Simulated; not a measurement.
**C_Li in LiF (Fm-3m), charge 0**

Wanted: the geometry of C_Li at charge 0 in LiF (Fm-3m), and the states that it brings. We take a cell of 54 host atoms with 1 Li taken out and 1 C put in.

Method: plane-wave PAW DFT, PBEsol; relaxation and single points of a defect supercell.

### 1. The structure

The cell holds 54 atoms: 26 Li, 27 F and 1 C. Its edges and angles: a = 8.499 Å, b = 8.499 Å, c = 8.499 Å, α = 60.0°, β = 60.0°, γ = 60.0°. It derives from LiF (space group Fm-3m). Nearest the centre at fractional (0.667, 0.667, 0.333): C51 at 0.00 Å, F28 at 2.00 Å, F34 at 2.00 Å, F32 at 2.00 Å, F44 at 2.00 Å, F46 at 2.00 Å, F50 at 2.00 Å, Li13 at 2.83 Å.

Structure file:

```xyz
54
Lattice="0.0000 6.0099 6.0099 6.0099 0.0000 6.0099 6.0099 6.0099 0.0000" Properties=species:S:1:pos:R:3 pbc="T T T"
Li    0.0000    0.0000    0.0000
F     2.0033    2.0033    2.0033
Li    2.0033    2.0033    0.0000
F     4.0066    4.0066    2.0033
Li    4.0066    4.0066    0.0000
F     6.0099    6.0099    2.0033
Li    2.0033    0.0000    2.0033
F     4.0066    2.0033    4.0066
Li    4.0066    2.0033    2.0033
F     6.0099    4.0066    4.0066
Li    6.0099    4.0066    2.0033
F     8.0132    6.0099    4.0066
Li    4.0066    0.0000    4.0066
F     6.0099    2.0033    6.0099
Li    6.0099    2.0033    4.0066
F     8.0132    4.0066    6.0099
Li    8.0132    4.0066    4.0066
F    10.0165    6.0099    6.0099
Li    0.0000    2.0033    2.0033
F     2.0033    4.0066    4.0066
Li    2.0033    4.0066    2.0033
F     4.0066    6.0099    4.0066
Li    4.0066    6.0099    2.0033
F     6.0099    8.0132    4.0066
Li    2.0033    2.0033    4.0066
F     4.0066    4.0066    6.0099
Li    4.0066    4.0066    4.0066
F     6.0099    6.0099    6.0099
Li    6.0099    6.0099    4.0066
F     8.0132    8.0132    6.0099
Li    4.0066    2.0033    6.0099
F     6.0099    4.0066    8.0132
Li    6.0099    4.0066    6.0099
F     8.0132    6.0099    8.0132
Li    8.0132    6.0099    6.0099
F    10.0165    8.0132    8.0132
Li    0.0000    4.0066    4.0066
F     2.0033    6.0099    6.0099
Li    2.0033    6.0099    4.0066
F     4.0066    8.0132    6.0099
Li    4.0066    8.0132    4.0066
F     6.0099   10.0165    6.0099
Li    2.0033    4.0066    6.0099
F     4.0066    6.0099    8.0132
Li    4.0066    6.0099    6.0099
F     6.0099    8.0132    8.0132
Li    6.0099    8.0132    6.0099
F     8.0132   10.0165    8.0132
Li    4.0066    4.0066    8.0132
F     6.0099    6.0099   10.0165
C     6.0099    6.0099    8.0132
F     8.0132    8.0132   10.0165
Li    8.0132    8.0132    8.0132
F    10.0165   10.0165   10.0165
```

Screening for the image-charge correction: ε∞ = 2.09, ε0 = 9.46, from a response run on this crystal (DFPT, PBEsol) at that run's own cell.

The cell's shortest repeat is 8.5 Å.

The total moment is held at 1 μB.

### 2. Relaxation, PBEsol

Random displacements of about 0.05 Å break the site symmetry at the start, so that the relaxation can reach a distorted minimum if there is one. Forces are taken at one point at (¼, ¼, ¼). The electron count is odd, so at least one spin is unpaired; this run locks the moment at 1 μB.

q0_M1.relax/input.yaml

```yaml
crystal:
  lattice:
    - [0.0, 2.00329385, 2.00329385]
    - [2.00329385, 0.0, 2.00329385]
    - [2.00329385, 2.00329385, 0.0]
  atoms:
    - { symbol: Li, position: [0.0, 0.0, 0.0] }
    - { symbol: F, position: [0.5, 0.5, 0.5] }
  supercell: [3, 3, 3]
  defects: [{ substitution: { at: 50, symbol: C } }]
basis:
  ecutwfc: 420
  xc_grid: 2
hamiltonian:
  xc: pbesol
  pseudopotentials: { kind: paw, paw: { folder: soft_1 }, xc_functional: pbe }
kpoints:
  mp_grid: { grid: [1, 1, 1], shift: [0.25, 0.25, 0.25] }
magnetization:
  spin_polarized: true
  initial_magnetization: 1
  spin_locking: { lock_magnetization: hard }
scf:
  occupations: { method: fixed }
  max_iter: 60
output:
  forces: true
  charged_corrections: { epsilon: 2.09, static_epsilon: 9.46 }
relax:
  f_tol: 0.02
  max_steps: 80
  random_displacement: { amplitude: 0.05, seed: 1832 }
checkpoint:
  write: "../q0_M1.relax.run"
  compress: false
  write_wavefunctions: true
  write_every: 100000
```

Run with:

```sh
$ dft run input.yaml --threads 4 --pin off --max-ram 7536MiB --backend cpu --events-out ev --progress --plain --runs-dir out
```

Numbers of over 12 decimals in the logs are rounded to 6 here.

The program printed:

```text
[... repeated set-up lines and file paths are left out, and long positions are rounded to six places ...]
Engine: dft, aarch64-unknown-linux-gnu
Pseudopotentials: kind: paw
Pseudopotential: Li, paw, valence charge 3, recommended cutoff 420 eV (normal), soft_1/Li.paw
Pseudopotential: F, paw, valence charge 7, recommended cutoff 420 eV (normal), soft_1/F.paw
Pseudopotential: C, paw, valence charge 4, recommended cutoff 420 eV (normal), soft_1/C.paw
Functional definition: PBEsol
  exchange = pbesol_x
  correlation = pbesol_c
Crystal: 54 atoms, lattice volume = 434.138 Å³
Basis set: ecut = 420 eV, 8441 PW (Γ), exchange–correlation on 120×120×120 points (8 copies of the dense FFT grid, shifted against one another)
Bands: 190, of which v1, the nominal top of the filled ones, is band 136 counted from 1 (135 counted from 0)
Symmetry: 1 space group operations
k-points: 1
Non-local potential: Li, projectors of the file, l = 0: 3, l = 1: 2, l = 2: 1
Non-local potential: F, projectors of the file, l = 0: 2, l = 1: 2, l = 2: 1
Non-local potential: C, projectors of the file, l = 0: 2, l = 1: 2, l = 2: 1
PAW form: soft (Blöchl's): semilocal exchange-correlation on the pseudo side does not see the compensation charge
PAW frozen core: F, regenerated for the run's functional, and the local potential with it (the file was generated under x = pbe(κ = 0.804, μ = 0.219515), c = pbe(β = 0.066725))
PAW frozen core: C, regenerated for the run's functional, and the local potential with it (the file was generated under x = pbe(κ = 0.804, μ = 0.219515), c = pbe(β = 0.066725))
PAW one-centre angular grid: Li, 110 points (default); XC on 64 Gauss nodes
PAW one-centre angular grid: F, 110 points (default); XC on 64 Gauss nodes
PAW one-centre angular grid: C, 110 points (default); XC on 64 Gauss nodes
Initial density: superposition of atomic densities (chi_scale 0.1, normalization cell, long waves kept (reshape's long-wave potential 0.11 eV rms))
Starting moments: Σ|m| = 1 μB on 54 of 54 sites
Initial wavefunctions: pseudopotential atomic-orbital guess
Functional: x = pbesol(κ = 0.804, μ = 0.123457), c = pbesol(β = 0.046)
SCF iter   1: F=—  HF=-27206.105501 eV  |F-HF|=—  |Δ(HF+E_count)|=         —  Δρ=3.40e-2 (↑3.31e-2 ↓3.40e-2)  dr2=1.11e1  dr2_m=4.34e-1  M=1.000 μB ∫|m|=1.018 μB  β_m=0.30  ethr=3.10e-3  ⟨swp⟩=5.0  Hψ=1172  notcnv=0  defer=102
preconditioner: auto → Resta (q_TF=auto, 2.522 Å⁻¹)  ε∞=3.4  [insulator: Δε(μ)=0.148 eV  Ē_g=14.812 eV  n_scr=112 (ndim 8)  ℏωp=22.9 eV  f_vac=0.000  ε∞_Penn≈3.4]
spin=Collinear: Resta preconditioning applied to the charge; magnetization (m = ρ↑ − ρ↓) channel mixes plain (no charge-response kernel on spin).
SCF iter   2: F=—  HF=-27206.514927 eV  |F-HF|=—  |Δ(HF+E_count)|=   4.09e-1  Δρ=2.34e-2 (↑2.32e-2 ↓2.34e-2)  dr2=5.09e0  dr2_m=2.80e-1  M=1.000 μB ∫|m|=1.035 μB  β_m=0.59  ethr=3.10e-3  ⟨swp⟩=2.0  Hψ=401  notcnv=0  defer=104
SCF iter   3: F=—  HF=-27207.900387 eV  |F-HF|=—  |Δ(HF+E_count)|=    1.39e0  Δρ=6.95e-3 (↑6.95e-3 ↓6.31e-3)  dr2=5.09e-1  dr2_m=1.52e-2  M=1.000 μB ∫|m|=1.056 μB  β_m=0.61  ethr=1.88e-3  ⟨swp⟩=2.0  Hψ=448  notcnv=0  defer=104
SCF iter   4: F=—  HF=-27207.897177 eV  |F-HF|=—  |Δ(HF+E_count)|=   3.21e-3  Δρ=2.14e-3 (↑2.14e-3 ↓1.49e-3)  dr2=2.60e-2  dr2_m=3.13e-3  M=1.000 μB ∫|m|=1.062 μB  β_m=0.70  ethr=1.88e-4  ⟨swp⟩=2.5  Hψ=529  notcnv=0  defer=105
SCF iter   5: F=—  HF=-27207.912412 eV  |F-HF|=—  |Δ(HF+E_count)|=   1.52e-2  Δρ=1.50e-3 (↑1.50e-3 ↓6.47e-4)  dr2=8.18e-3  dr2_m=2.00e-3  M=1.000 μB ∫|m|=1.058 μB  β_m=0.85  ethr=9.59e-6  ⟨swp⟩=2.5  Hψ=504  notcnv=0  defer=105
SCF iter   6: F=—  HF=-27207.918148 eV  |F-HF|=—  |Δ(HF+E_count)|=   5.74e-3  Δρ=1.31e-3 (↑1.31e-3 ↓3.74e-4)  dr2=4.62e-3  dr2_m=1.63e-3  M=1.000 μB ∫|m|=1.052 μB  β_m=0.92  ethr=3.02e-6  ⟨swp⟩=2.5  Hψ=504  notcnv=0  defer=105
SCF iter   7: F=—  HF=-27207.918773 eV  |F-HF|=—  |Δ(HF+E_count)|=   6.25e-4  Δρ=7.20e-4 (↑7.20e-4 ↓2.61e-4)  dr2=1.36e-3  dr2_m=5.36e-4  M=1.000 μB ∫|m|=1.050 μB  β_m=0.96  ethr=1.70e-6  ⟨swp⟩=2.5  Hψ=555  notcnv=0  defer=105
SCF iter   8: F=—  HF=-27207.919443 eV  |F-HF|=—  |Δ(HF+E_count)|=   6.70e-4  Δρ=4.17e-4 (↑4.17e-4 ↓2.78e-4)  dr2=1.12e-3  dr2_m=8.21e-5  M=1.000 μB ∫|m|=1.047 μB  β_m=0.86  ethr=5.02e-7  ⟨swp⟩=2.5  Hψ=586  notcnv=0  defer=105
SCF iter   9: F=—  HF=-27207.919220 eV  |F-HF|=—  |Δ(HF+E_count)|=   2.23e-4  Δρ=2.45e-4 (↑2.45e-4 ↓1.09e-4)  dr2=2.11e-4  dr2_m=5.00e-5  M=1.000 μB ∫|m|=1.047 μB  β_m=0.93  ethr=4.12e-7  ⟨swp⟩=2.0  Hψ=502  notcnv=0  defer=105
SCF iter  10: F=—  HF=-27207.919238 eV  |F-HF|=—  |Δ(HF+E_count)|=   1.80e-5  Δρ=1.11e-4 (↑1.11e-4 ↓2.92e-5)  dr2=2.86e-5  dr2_m=1.28e-5  M=1.000 μB ∫|m|=1.047 μB  β_m=0.96  ethr=7.77e-8  ⟨swp⟩=2.0  Hψ=502  notcnv=0  defer=105
SCF iter  11: F=—  HF=-27207.919252 eV  |F-HF|=—  |Δ(HF+E_count)|=   1.39e-5  Δρ=9.60e-5 (↑9.60e-5 ↓3.21e-5)  dr2=2.67e-5  dr2_m=8.54e-6  M=1.000 μB ∫|m|=1.047 μB  β_m=0.98  ethr=3.69e-9  ⟨swp⟩=4.0  Hψ=961  notcnv=0
SCF iter  12: F=—  HF=-27207.919262 eV  |F-HF|=—  |Δ(HF+E_count)|=   9.56e-6  Δρ=5.88e-5 (↑5.88e-5 ↓4.01e-5)  dr2=1.74e-5  dr2_m=2.31e-6  M=1.000 μB ∫|m|=1.046 μB  β_m=0.96  ethr=9.85e-9  ⟨swp⟩=2.0  Hψ=500  notcnv=0  defer=105
SCF iter  13: F=—  HF=-27207.919263 eV  |F-HF|=—  |Δ(HF+E_count)|=   1.93e-6  Δρ=2.85e-5 (↑2.85e-5 ↓1.46e-5)  dr2=3.44e-6  dr2_m=5.48e-7  M=1.000 μB ∫|m|=1.046 μB  β_m=0.95  ethr=3.69e-9  ⟨swp⟩=2.0  Hψ=1030  notcnv=0
SCF iter  14: F=-27207.919263 eV  HF=-27207.919264 eV  |F-HF|=9.47e-7  |Δ(HF+E_count)|=   3.96e-7  Δρ=1.20e-5 (↑1.20e-5 ↓1.11e-5)  dr2=1.25e-6  dr2_m=4.44e-8  M=1.000 μB ∫|m|=1.046 μB  ethr=1.27e-9  ⟨swp⟩=3.0  Hψ=824  notcnv=0
SCF 1 converged in 14 iterations: F = -27207.919263 eV  dr2 = 1.25e-6
  greatest PAW one-centre occupation: 1.000 electrons in one spin orbital (limit 2), on the Li atom at site 0 (counted from 0), in its partial waves of l = 0
relax step   1: F+E_penalty+E_count = -27207.91926291 eV  Δ(F+E_penalty+E_count) = +0.000e0 eV  max|allowed force component| = 2.622e0 eV/Å  Δτ_max = 0.0000 Å  (14 SCF iters, dr2 threshold 1.00e-5 eV, accepted)
[... the SCF cycles and remarks between the steps are left out from here to the last step ...]
relax step   2: F+E_penalty+E_count = -27208.76355607 eV  Δ(F+E_penalty+E_count) = -8.443e-1 eV  max|allowed force component| = 1.295e0 eV/Å  Δτ_max = 0.1712 Å  (6 SCF iters, dr2 threshold 1.00e-4 eV, accepted)
relax step   3: F+E_penalty+E_count = -27209.11084401 eV  Δ(F+E_penalty+E_count) = -3.473e-1 eV  max|allowed force component| = 4.843e-1 eV/Å  Δτ_max = 0.1901 Å  (6 SCF iters, dr2 threshold 1.00e-4 eV, accepted)
[...]
relax step  18: F+E_penalty+E_count = -27209.53641286 eV  Δ(F+E_penalty+E_count) = -3.344e-5 eV  max|allowed force component| = 2.045e-2 eV/Å  Δτ_max = 0.0029 Å  (6 SCF iters, accepted)
relax step  19: F+E_penalty+E_count = -27209.53646782 eV  Δ(F+E_penalty+E_count) = -5.496e-5 eV  max|allowed force component| = 2.316e-2 eV/Å  Δτ_max = 0.0071 Å  (7 SCF iters, accepted)
relax step  20: F+E_penalty+E_count = -27209.53657113 eV  Δ(F+E_penalty+E_count) = -1.033e-4 eV  max|allowed force component| = 7.355e-3 eV/Å  Δτ_max = 0.0085 Å  (6 SCF iters, dr2 threshold 5.36e-7 eV, accepted)
relax step  21: F+E_penalty+E_count = -27209.53657116 eV  Δ(F+E_penalty+E_count) = -2.531e-8 eV  max|allowed force component| = 7.314e-3 eV/Å  Δτ_max = 0.0000 Å  (3 SCF iters, accepted)
relax step  22: F+E_penalty+E_count = -27209.53669145 eV  Δ(F+E_penalty+E_count) = -1.203e-4 eV  max|allowed force component| = 1.993e-2 eV/Å  Δτ_max = 0.0138 Å  (8 SCF iters, accepted)
relax step  23: F+E_penalty+E_count = -27209.53681762 eV  Δ(F+E_penalty+E_count) = -1.262e-4 eV  max|allowed force component| = 6.404e-2 eV/Å  Δτ_max = 0.0380 Å  (8 SCF iters, accepted)
relax step  24: F+E_penalty+E_count = -27209.53826137 eV  Δ(F+E_penalty+E_count) = -1.444e-3 eV  max|allowed force component| = 2.328e-2 eV/Å  Δτ_max = 0.0380 Å  (6 SCF iters, dr2 threshold 4.10e-6 eV, accepted)
relax step  25: F+E_penalty+E_count = -27209.52809763 eV  Δ(F+E_penalty+E_count) = +1.016e-2 eV  max|allowed force component| = 2.457e-1 eV/Å  Δτ_max = 0.1246 Å  (9 SCF iters, rejected (line search))
relax step  26: F+E_penalty+E_count = -27209.54005300 eV  Δ(F+E_penalty+E_count) = -1.792e-3 eV  max|allowed force component| = 2.209e-2 eV/Å  Δτ_max = 0.0623 Å  (8 SCF iters, accepted)
SCF iter   1: F=—  HF=-27209.539432 eV  |F-HF|=—  |Δ(HF+E_count)|=         —  Δρ=4.31e-4 (↑4.31e-4 ↓3.03e-4)  dr2=7.11e-4  dr2_m=2.40e-4  M=1.000 μB ∫|m|=1.062 μB  β_m=0.30  ethr=2.26e-6  ⟨swp⟩=4.5  Hψ=712  notcnv=0  defer=105
SCF iter   2: F=—  HF=-27209.539520 eV  |F-HF|=—  |Δ(HF+E_count)|=   8.85e-5  Δρ=3.08e-4 (↑3.08e-4 ↓2.08e-4)  dr2=3.08e-4  dr2_m=1.28e-4  M=1.000 μB ∫|m|=1.062 μB  β_m=0.60  ethr=2.63e-7  ⟨swp⟩=2.0  Hψ=561  notcnv=0  defer=102
SCF iter   3: F=—  HF=-27209.539668 eV  |F-HF|=—  |Δ(HF+E_count)|=   1.48e-4  Δρ=6.82e-5 (↑6.82e-5 ↓6.00e-5)  dr2=3.60e-5  dr2_m=4.18e-6  M=1.000 μB ∫|m|=1.062 μB  β_m=0.56  ethr=1.14e-7  ⟨swp⟩=2.0  Hψ=502  notcnv=0  defer=102
SCF iter   4: F=—  HF=-27209.540246 eV  |F-HF|=—  |Δ(HF+E_count)|=   5.78e-4  Δρ=1.67e-5 (↑1.67e-5 ↓1.61e-5)  dr2=1.81e-6  dr2_m=4.46e-7  M=1.000 μB ∫|m|=1.062 μB  β_m=0.72  ethr=1.33e-8  ⟨swp⟩=2.0  Hψ=498  notcnv=0  defer=101
SCF iter   5: F=—  HF=-27209.540247 eV  |F-HF|=—  |Δ(HF+E_count)|=   7.24e-7  Δρ=4.79e-6 (↑4.33e-6 ↓4.79e-6)  dr2=1.28e-7  dr2_m=3.50e-8  M=1.000 μB ∫|m|=1.062 μB  β_m=0.81  ethr=6.67e-10  ⟨swp⟩=2.0  Hψ=498  notcnv=0  defer=101
iter 6 did not close the SCF: its close was put off for a magnetic moment that had not settled (scf_convergence_deferred on its scf_iter line)
SCF iter   6: F=-27209.540247 eV  HF=-27209.540247 eV  |F-HF|=5.41e-8  |Δ(HF+E_count)|=   8.89e-8  Δρ=2.91e-6 (↑2.91e-6 ↓2.60e-6)  dr2=6.98e-8  dr2_m=3.15e-9  M=1.000 μB ∫|m|=1.062 μB  β_m=0.69  ethr=3.69e-11  ⟨swp⟩=3.5  Hψ=879  notcnv=0
SCF iter   7: F=-27209.540247 eV  HF=-27209.540247 eV  |F-HF|=5.93e-10  |Δ(HF+E_count)|=   1.15e-8  Δρ=6.68e-7 (↑5.21e-7 ↓6.68e-7)  dr2=1.72e-9  dr2_m=7.29e-10  M=1.000 μB ∫|m|=1.062 μB  ethr=2.58e-11  ⟨swp⟩=1.5  Hψ=887  notcnv=0
SCF 27 converged in 7 iterations: F = -27209.540247 eV  dr2 = 1.72e-9
relax step  27: F+E_penalty+E_count = -27209.54024691 eV  Δ(F+E_penalty+E_count) = -1.939e-4 eV  max|allowed force component| = 4.769e-3 eV/Å  Δτ_max = 0.0074 Å  (7 SCF iters, accepted)
NSCF: frozen V_eff on 1 k-points
the band table was solved once a step of the walk had ended and its energy, with any forces and stress, was formed, with the checks that follow a solve (1829 applications of the Hamiltonian). They found nothing against the state; [...]
SCF converged after 7 iterations
Stability checked in part: among states of this total moment the steps that led to this state did not find it unstable. No probe was made; neither looks for a lower state of another moment (fixed_total_moment; see scf.lower_state_search)
Magnetization: 1.0000 μB (136.0000 up, 135.0000 down)
Absolute magnetization: 1.0638 μB (∫|ρ↑−ρ↓|, with the PAW one-centre terms)
Spin contamination: 0.0041 ħ² per cell (⟨S²⟩ above its minimum at these occupations)
Per-site moments (μB) at R_I (Å): [(0.000758095, 0.742141), (-9.109460733911016e-5, 0.755933), (3.566919963910628e-5, 0.822824), [... 51 left out ...]
Free energy (F): -27209.540247 eV
Harris-Foulkes:  -27209.540247 eV  (|F-HF|=5.93e-10)
Internal energy: -27209.540247 eV  (E = F + TS)
E sigma→0 (E₀):  -27209.540247 eV
Fermi energy:    5.492250 (↑ 5.492250, ↓ 3.191106) eV
--- Per-component energies (eV) ---
  E_band       = -3063.502462
  E_kinetic    = 5887.791428
  E_local      = -17584.412443  (includes V_loc(G=0)·N_el)
  E_nonlocal   = 1888.899626
  E_hartree    = 6092.721904
  E_xc         = -2353.192178
  E_vxc        = -3037.343080  (∫ρ·V_xc dr)
  E_paw        = -6037.455815  (= ΣΔE_a)
  E_vpaw       = -2403.907743  (= ΣTr[D̂ρ^β])
  E_aug_tail   = 0.026165  (compensation charges beyond the density's cutoff)
  E_ewald      = -15105.085986
  E_core_change = 1.167052  (= ΣΔE_core)
  E_smearing   = -0.000000  (= −TS)
  E_closure    = 0.000000  (closes the sum)
  Σ components = -27209.540247   (vs F -27209.540247, Δ=0.00e0)
--- Forces (eV/Å), atoms counted from 1 ---
  atom   1  Li     0.00026708    -0.00081756     0.00022863
  atom   2  F     -0.00048356     0.00032548    -0.00029056
  [... 25 atoms left out ...]
  atom  28  F      0.00004869     0.00146989    -0.00048701
  [... 3 atoms left out ...]
  atom  32  F      0.00165537    -0.00118882     0.00138251
  [... 1 atom left out ...]
  atom  34  F     -0.00476867    -0.00131964     0.00028378
  atom  35  Li    -0.00093583     0.00122046    -0.00033619
  [... 8 atoms left out ...]
  atom  44  F     -0.00020229     0.00023882    -0.00013225
  [... 1 atom left out ...]
  atom  46  F      0.00052457    -0.00204042     0.00035196
  atom  47  Li    -0.00016084     0.00009181    -0.00042984
  [... 2 atoms left out ...]
  atom  50  F      0.00107555    -0.00056689    -0.00235258
  atom  51  C      0.00117132     0.00417788     0.00177783
  [... 1 atom left out ...]
  atom  53  Li     0.00053875     0.00044743    -0.00021349
  [... 1 atom left out ...]
  max |Σ_I F_I| component: 1.61e-5 eV/Å
--- Band table (eV) ---
  k-point 0 ↑: bands = ["-39.3071", "-39.2532", "-39.2359", "-39.2209", [... 182 left out ...] "18.4038", "18.4542", "18.5728", "18.6242"]
  k-point 0 ↓: bands = ["-39.3075", "-39.2531", "-39.2358", "-39.2210", [... 182 left out ...] "18.4227", "18.4832", "18.5922", "18.6507"]
--- Relaxed structure (27 steps of the walk, 25 accepted, 0 SCFs on fresh bases) ---
  F+E_penalty+E_count = -27209.54024691 eV   max|allowed force component| = 4.769e-3 eV/Å
  atoms:
    - { symbol: Li, position: [0.010608, 0.002768, -0.006225] }
    - { symbol: F, position: [0.167361, 0.166572, 0.164968] }
    [... 25 atoms left out ...]
    - { symbol: F, position: [0.482547, 0.447476, 0.537487] }
    [... 3 atoms left out ...]
    - { symbol: F, position: [0.501233, 0.862253, 0.176240] }
    [... 1 atom left out ...]
    - { symbol: F, position: [0.501046, 0.852524, 0.461433] }
    - { symbol: Li, position: [0.330466, 0.645131, 0.671422] }
    [... 8 atoms left out ...]
    - { symbol: F, position: [0.846363, 0.487414, 0.152707] }
    [... 1 atom left out ...]
    - { symbol: F, position: [0.844430, 0.488662, 0.512585] }
    - { symbol: Li, position: [0.668759, 0.337002, 0.658651] }
    [... 2 atoms left out ...]
    - { symbol: F, position: [0.859983, 0.854033, 0.143384] }
    - { symbol: C, position: [0.589289, 0.720195, 0.339410] }
    [... 1 atom left out ...]
    - { symbol: Li, position: [0.682604, 0.652689, 0.667785] }
    [... 1 atom left out ...]
```

It took 3.2 min on 4 threads of Arm Neoverse V1, shared host; peak memory 1.2 GiB.

Relaxation path (22 of 27):

```
step  energy less that of the first step (eV)  largest force component (eV/Å)
   1                                   0.0000                          2.6222
   2                                  -0.8443                          1.2949
   3                                  -1.1916                          0.4843
   5                                  -1.2897                          0.0787
   6                                  -1.2931                          0.0930
   7                                  -1.2959                          0.1300
   8                                  -1.3005                          0.1928
  10                                  -1.3890                          0.4481
  11                                  -1.4448                          1.1542
  12                                  -1.5292                          0.2590
  13                                  -1.5555                          0.1994
  15                                  -1.6146                          0.0900
  16                                  -1.6144                          0.1032
  17                                  -1.6171                          0.0137
  18                                  -1.6172                          0.0205
  20                                  -1.6173                          0.0074
  21                                  -1.6173                          0.0073
  22                                  -1.6174                          0.0199
  23                                  -1.6176                          0.0640
  25                                  -1.6088                          0.2457
  26                                  -1.6208                          0.0221
  27                                  -1.6210                          0.0048
```

Relaxation steps 16, 25 were tried and not accepted.

The atoms that moved most (Å, from the sites as typed, ahead of the random displacement, the mean shift of all atoms taken out):

```
atom      dx      dy      dz  length
 C51   0.361  -0.432  -0.145   0.581
 F28  -0.088   0.117  -0.422   0.447
 F32   0.234   0.062   0.179   0.301
 F50  -0.013   0.017   0.283   0.284
 F34  -0.114  -0.229   0.120   0.282
Li21   0.195  -0.192   0.036   0.276
Li33  -0.002   0.113  -0.151   0.189
Li35  -0.098   0.008  -0.149   0.178
```

The largest force component ends at 0.0048 eV/Å, within the tolerance of 0.02 eV/Å. The energy fell by 1.62 eV, counted from the randomly displaced start.

Neighbours of C51 at the end:

```
atom  distance (Å)
 F32         1.550
 F34         1.565
 F28         2.388
 F50         2.500
Li33         2.509
Li21         2.553
 F44         2.560
Li35         2.570
 F46         2.602
```

Among the atoms that came to bonding distance: F32–C51 1.55 Å (from 2.00); F34–C51 1.56 Å (from 2.00).

(Part 1 of 2 ends here.)

[Logs are printed without paths, hosts, clocks, repeated set-up lines and the standing remarks that a program may print on its own settings, such as how far it seeks lower states.]

[Hosts, paths, dates, database ids (printed as entryN), source tags and the programs' standing remarks are cut or masked in the printed files.]

[A defect's name tells the site on which it was built; relaxed atoms can leave that site.]

[For some hosts the program warned that the k-mesh of the response run may be too coarse for force constants and the static dielectric constant; such warnings are not shown here.]
